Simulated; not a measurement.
# Screening in Cs2SnI6 (Fm-3m)

Wanted: ε∞ of Cs2SnI6 (Fm-3m) from perturbation theory, a sum over states and the RPA step of G0W0, with cost.

Calculated with an electronic-structure code; linear response on PBE, plane waves, PAW.

Most raw output is cut from this account.

In doubt: the program warns that the response may not be converged on this k-mesh (step 2), which bears on dielectric and field responses.

## Step 1: Starting point

The structure is cubic, space group Fm-3m (No. 225). Conventional cell: a = 11.628 Å, b = 11.628 Å, c = 11.628 Å, α = 90.00°, β = 90.00°, γ = 90.00°. Nearest to Cs lie 12 I at 4.11 Å. Nearest to Sn lie 6 I at 2.85 Å. Nearest to I lie 1 Sn at 2.85 Å and 4 Cs at 4.11 Å. Farther neighbours and most contacts between anions are not listed.

Structure file:

```cif
data_structure
_symmetry_space_group_name_H-M 'Fm-3m'
_symmetry_Int_Tables_number 225
_cell_length_a 11.6276
_cell_length_b 11.6276
_cell_length_c 11.6276
_cell_angle_alpha 90.000
_cell_angle_beta 90.000
_cell_angle_gamma 90.000
_cell_volume 1572.06
loop_
_atom_site_label
_atom_site_type_symbol
_atom_site_symmetry_multiplicity
_atom_site_Wyckoff_symbol
_atom_site_fract_x
_atom_site_fract_y
_atom_site_fract_z
_atom_site_occupancy
Cs1 Cs 8 c 0.25000 0.75000 0.75000 1
Sn1 Sn 4 a 0.00000 0.00000 0.00000 1
I1 I 24 e 0.24536 0.00000 0.00000 1
```

The cell and positions come from the Crystallography Open Database and are kept as given unless a step says otherwise. Spin-orbit coupling is left out unless a step names it. The default PAW set here is soft_2. Its files were made with PBE.

## Step 2: Response to a homogeneous field

ε∞ sets how strongly the crystal screens. Perturbation theory gives it with local fields and without a sum over empty bands.

This step: dielectric response by perturbation theory, PBE, plane waves, PAW.

Contents of input.yaml:

```yaml
crystal:
  lattice:
    - [0.0, 5.8138, 5.8138]
    - [5.8138, 0.0, 5.8138]
    - [5.8138, 5.8138, 0.0]
  atoms:
    - { symbol: Cs, position: [0.25, 0.25, 0.25] }
    - { symbol: Cs, position: [0.75, 0.75, 0.75] }
    - { symbol: Sn, position: [0.0, 0.0, 0.0] }
    - { symbol: I, position: [0.75464, 0.24536, 0.24536] }
    - { symbol: I, position: [0.24536, 0.75464, 0.24536] }
    - { symbol: I, position: [0.24536, 0.75464, 0.75464] }
    - { symbol: I, position: [0.75464, 0.24536, 0.75464] }
    - { symbol: I, position: [0.24536, 0.24536, 0.75464] }
    - { symbol: I, position: [0.75464, 0.75464, 0.24536] }
kpoints:
  mp_grid: { grid: [4, 4, 4] }
hamiltonian:
  xc: pbe
scf:
  occupations: { method: fixed }
dielectric: {}
```

Started as:

```
$ dft run input.yaml --threads 3 --pin off --max-ram 64512MiB --backend cuda --events-out ev --progress --plain --runs-dir out --devices 1 --max-vram 24GiB  # rebuilt from the run's record
```

Wall time 57 s (1 × NVIDIA H100 80GB HBM3 (shared by 3 runs) with 3 threads of AMD EPYC 7R13 (Zen 3), shared host); peak memory 6.3 GiB; 2.2 min of CPU time.

Numbers from this step:

| Property | Result |
| --- | --- |
| stated error of ε∞ | 0.056 |

One over ε∞ averages 0.20, somewhat under the quarter of exact exchange in PBE0.

High-frequency dielectric tensor:

```
5.01 0.00 0.00
0.00 5.01 0.00
0.00 0.00 5.01
```

Born effective charge (e), principal values of the symmetric part by kind of site:

```csv
atom,atoms with these values,low,middle,high,mean
Cs1,2,1.38,1.38,1.38,1.38
Sn3,1,3.67,3.67,3.67,3.67
I4,6,-1.95,-0.63,-0.63,-1.07
```

In full for I4:

```
-1.95  0.00  0.00
 0.00 -0.63  0.00
 0.00  0.00 -0.63
```

## Step 3: Independent-particle spectrum

The independent-particle spectrum shows where the oscillator strength lies, before excitons and local fields.

This step: independent-particle optics on PBE, plane waves, PAW.

Edit input.yaml of step 2 so:

```diff
@@ -21,2 +21,4 @@
   occupations: { method: fixed }
-dielectric: {}
+  n_extra_bands: 269
+output:
+  optics: { e_range: [0, 25], de: 0.1, sigma: 0.2 }
```

Wall time 34 s (1 × NVIDIA H100 80GB HBM3 (shared by 3 runs) with 3 threads); peak memory 3.1 GiB; 56 s of CPU time.

This step gave:

```
ε∞ without local fields (xx, yy, zz)                                   : 5.836, 5.836, 5.836
electrons in the f-sum (xx, yy, zz)                                    : 127.1, 127.1, 127.1
bands in the explicit sum (the static value is completed to all bands) : 336
```

The sum gives ε∞ = 5.84 without local fields.

The ε₂, xx=yy=zz has structure finer than the step of the table below, so its rows give means over 0.5 eV, whole bins alone (the curve runs from 0 to 25 eV). Peaks (eV: height): 1.50: 1.80, 4.20: 5.36, 6.30: 7.99, 8.50: 4.61, 13.20: 2.49.

Independent particles, no local fields, Gaussian width 0.2 eV. ε₂, xx=yy=zz against photon energy; means over each step:

```
photon energy (eV)  ε₂, xx=yy=zz
               0.5         0.344
               1.0          1.49
               1.5          1.71
               2.0          1.08
               2.5         0.481
               3.0         0.281
               3.5         0.557
               4.0          4.03
               4.5          4.60
               5.0          4.67
               5.5          5.25
               6.0          6.87
               6.5          6.75
               7.0          4.57
               7.5          3.88
               8.0          3.53
               8.5          4.39
               9.0          3.73
               9.5          2.64
              10.0          2.11
              10.5          1.65
              11.0          1.27
              11.5          1.26
              12.0          1.38
              12.5          1.77
              13.0          2.30
              13.5          2.06
              14.0          1.60
              14.5          1.62
              15.0          1.06
              15.5          1.03
              16.0         0.787
              16.5         0.604
              17.0         0.489
              17.5         0.421
              18.0         0.350
              18.5         0.321
              19.0         0.347
              19.5         0.296
              20.0         0.273
              20.5         0.264
              21.0         0.240
              21.5         0.243
              22.0         0.209
              22.5         0.188
              23.0         0.162
              23.5         0.130
              24.0         0.118
              24.5        0.0952
```

Independent particles, no local fields, Gaussian width 0.2 eV. Table of loss function, xx=yy=zz by photon energy; read off at these points:

```
photon energy (eV)  loss function, xx=yy=zz
                 0                        0
                 1                   0.0434
                 2                   0.0523
                 3                  0.00947
                 4                   0.0495
                 5                   0.0988
                 6                    0.102
                 7                    0.216
                 8                    0.268
                 9                    0.252
                10                    0.425
                11                    0.812
                12                    0.598
                13                    0.405
                14                    0.641
                15                    0.829
                16                     1.02
                17                     1.93
                18                     2.86
                19                     2.09
                20                     1.60
                21                     1.20
                22                    0.945
                23                    0.690
                24                    0.403
                25                    0.255
```

## Step 4: RPA screening from the G0W0 run

G0W0 replaces the xc potential by the self-energy, built once from these orbitals. Only a window of levels is corrected, while the sums run over the empty bands that the input names.

This step: G0W0 on PBE, plane waves, PAW.

Edit input.yaml of step 3 so:

```diff
@@ -16,3 +16,3 @@
 kpoints:
-  mp_grid: { grid: [4, 4, 4] }
+  mp_grid: { grid: [2, 2, 2] }
 hamiltonian:
@@ -21,4 +21,7 @@
   occupations: { method: fixed }
-  n_extra_bands: 269
-output:
-  optics: { e_range: [0, 25], de: 0.1, sigma: 0.2 }
+gw:
+  n_empty_bands: 1029
+  ecut_chi: 110.0
+  qp_bands: [v3, c3]
+  qp_kpoints: band_edges
+  screening: { model: contour_deformation }
```

Elapsed: 10 s, on 1 × NVIDIA H100 80GB HBM3 (shared by 3 runs) with 3 threads; peak memory 2.6 GiB.

Numbers from this step:

```
bands summed                                 : 1096
RPA ε∞ on this mesh (eigenvalues)            : 11.53, 11.53, 11.53
plane waves in the screening matrix          : 965
G0W0 gap on the mesh                         : 0.9551 eV
k of the valence top                         : 0, 0, 0
k of the conduction bottom                   : 0, 0, 0
starting gap on the mesh                     : 0.1424 eV
least direct G0W0 gap on the computed points : 0.9551 eV
```

The gap on the mesh goes from 0.14 eV to 0.96 eV, a correction of +0.81 eV. The program marks an edge row as in doubt. Between the two edge states, bare exchange in place of the xc potential would open the gap by 6.02 eV, and correlation takes back 5.21 eV.

Mean over the mesh in bins of 0.25 1/Å. Table of static inverse dielectric function, diagonal by length of q+G:

```csv
length of q+G (Å⁻¹),"static inverse dielectric function, diagonal"
0.50,0.325
0.76,0.377
0.93,0.429
1.24,0.510
1.55,0.600
1.77,0.653
2.01,0.709
2.28,0.761
2.49,0.792
2.74,0.824
3.01,0.854
3.27,0.878
3.54,0.901
3.79,0.918
4.00,0.931
4.26,0.944
4.50,0.955
4.75,0.964
5.01,0.972
5.25,0.978
```

## Step 5: The values together

Times are wall times on 1 × NVIDIA H100 80GB HBM3 (shared by 3 runs) with 3 threads of AMD EPYC 7R13 (Zen 3), shared host, good to a factor of about two.

```csv
method,mesh,"ε∞, low",middle,high,mean,time
perturbation theory (local fields and xc kernel),4×4×4 (response on 512 points),5.01,5.01,5.01,5.01,57 s
sum over states (no local fields),4×4×4,5.84,5.84,5.84,5.84,34 s
"RPA with local fields, on the GW mesh",2×2×2,11.53,11.53,11.53,11.53,10 s
```

## Step 6: Outcome

| Property | Result |
| --- | --- |
| perturbation theory (local fields and xc kernel) | 5.01, 5.01, 5.01 |
| sum over states (no local fields) | 5.84, 5.84, 5.84 |
| RPA with local fields, on the GW mesh | 11.53, 11.53, 11.53 |

In words: Mean Born effective charge: Cs1 1.38, Sn3 3.67, I4 -1.07 e. Distinct peaks of the ε₂, xx=yy=zz stand at 1.5, 4.2, 6.3, 8.5 and 13.2 eV; the one at 6.3 eV is strongest. Distinct peaks of the loss function, xx=yy=zz stand at 11.0 and 18.1 eV; the one at 18.1 eV is strongest. The sum without local fields gives 5.84 in the mean against 5.01 by perturbation theory; local fields lower ε∞ and the xc kernel gives part of it back, though the sum also carries the error of its own mesh. The RPA values on the 2×2×2 mesh average 2.30 times those of perturbation theory (means 11.53 and 5.01). Without the xc kernel RPA should lie a little lower; it lies higher here. Perturbation theory sums its response on a denser mesh of its own, so the coarser sum of the GW run is the likely cause. PBE usually puts the gap too low, which tends to raise ε∞. Ions are clamped, so the lattice part of the static constant is not in these numbers.

[Paths, hosts, dates, memory and timing lines, banners, echoed tables and standing remarks are left out of the program output.]

[Logs are printed without paths, hosts, clocks, repeated set-up lines and the standing remarks that a program may print on its own settings, such as how far it seeks lower states.]

[Runs of the session that timed out or met a known fault of the program may be left out.]

[Cells called generated may have been cut or substituted from an entry of the Crystallography Open Database or the Materials Project.]

[Hosts, paths, dates, database ids (printed as entryN), source tags and the programs' standing remarks are cut or masked in the printed files.]
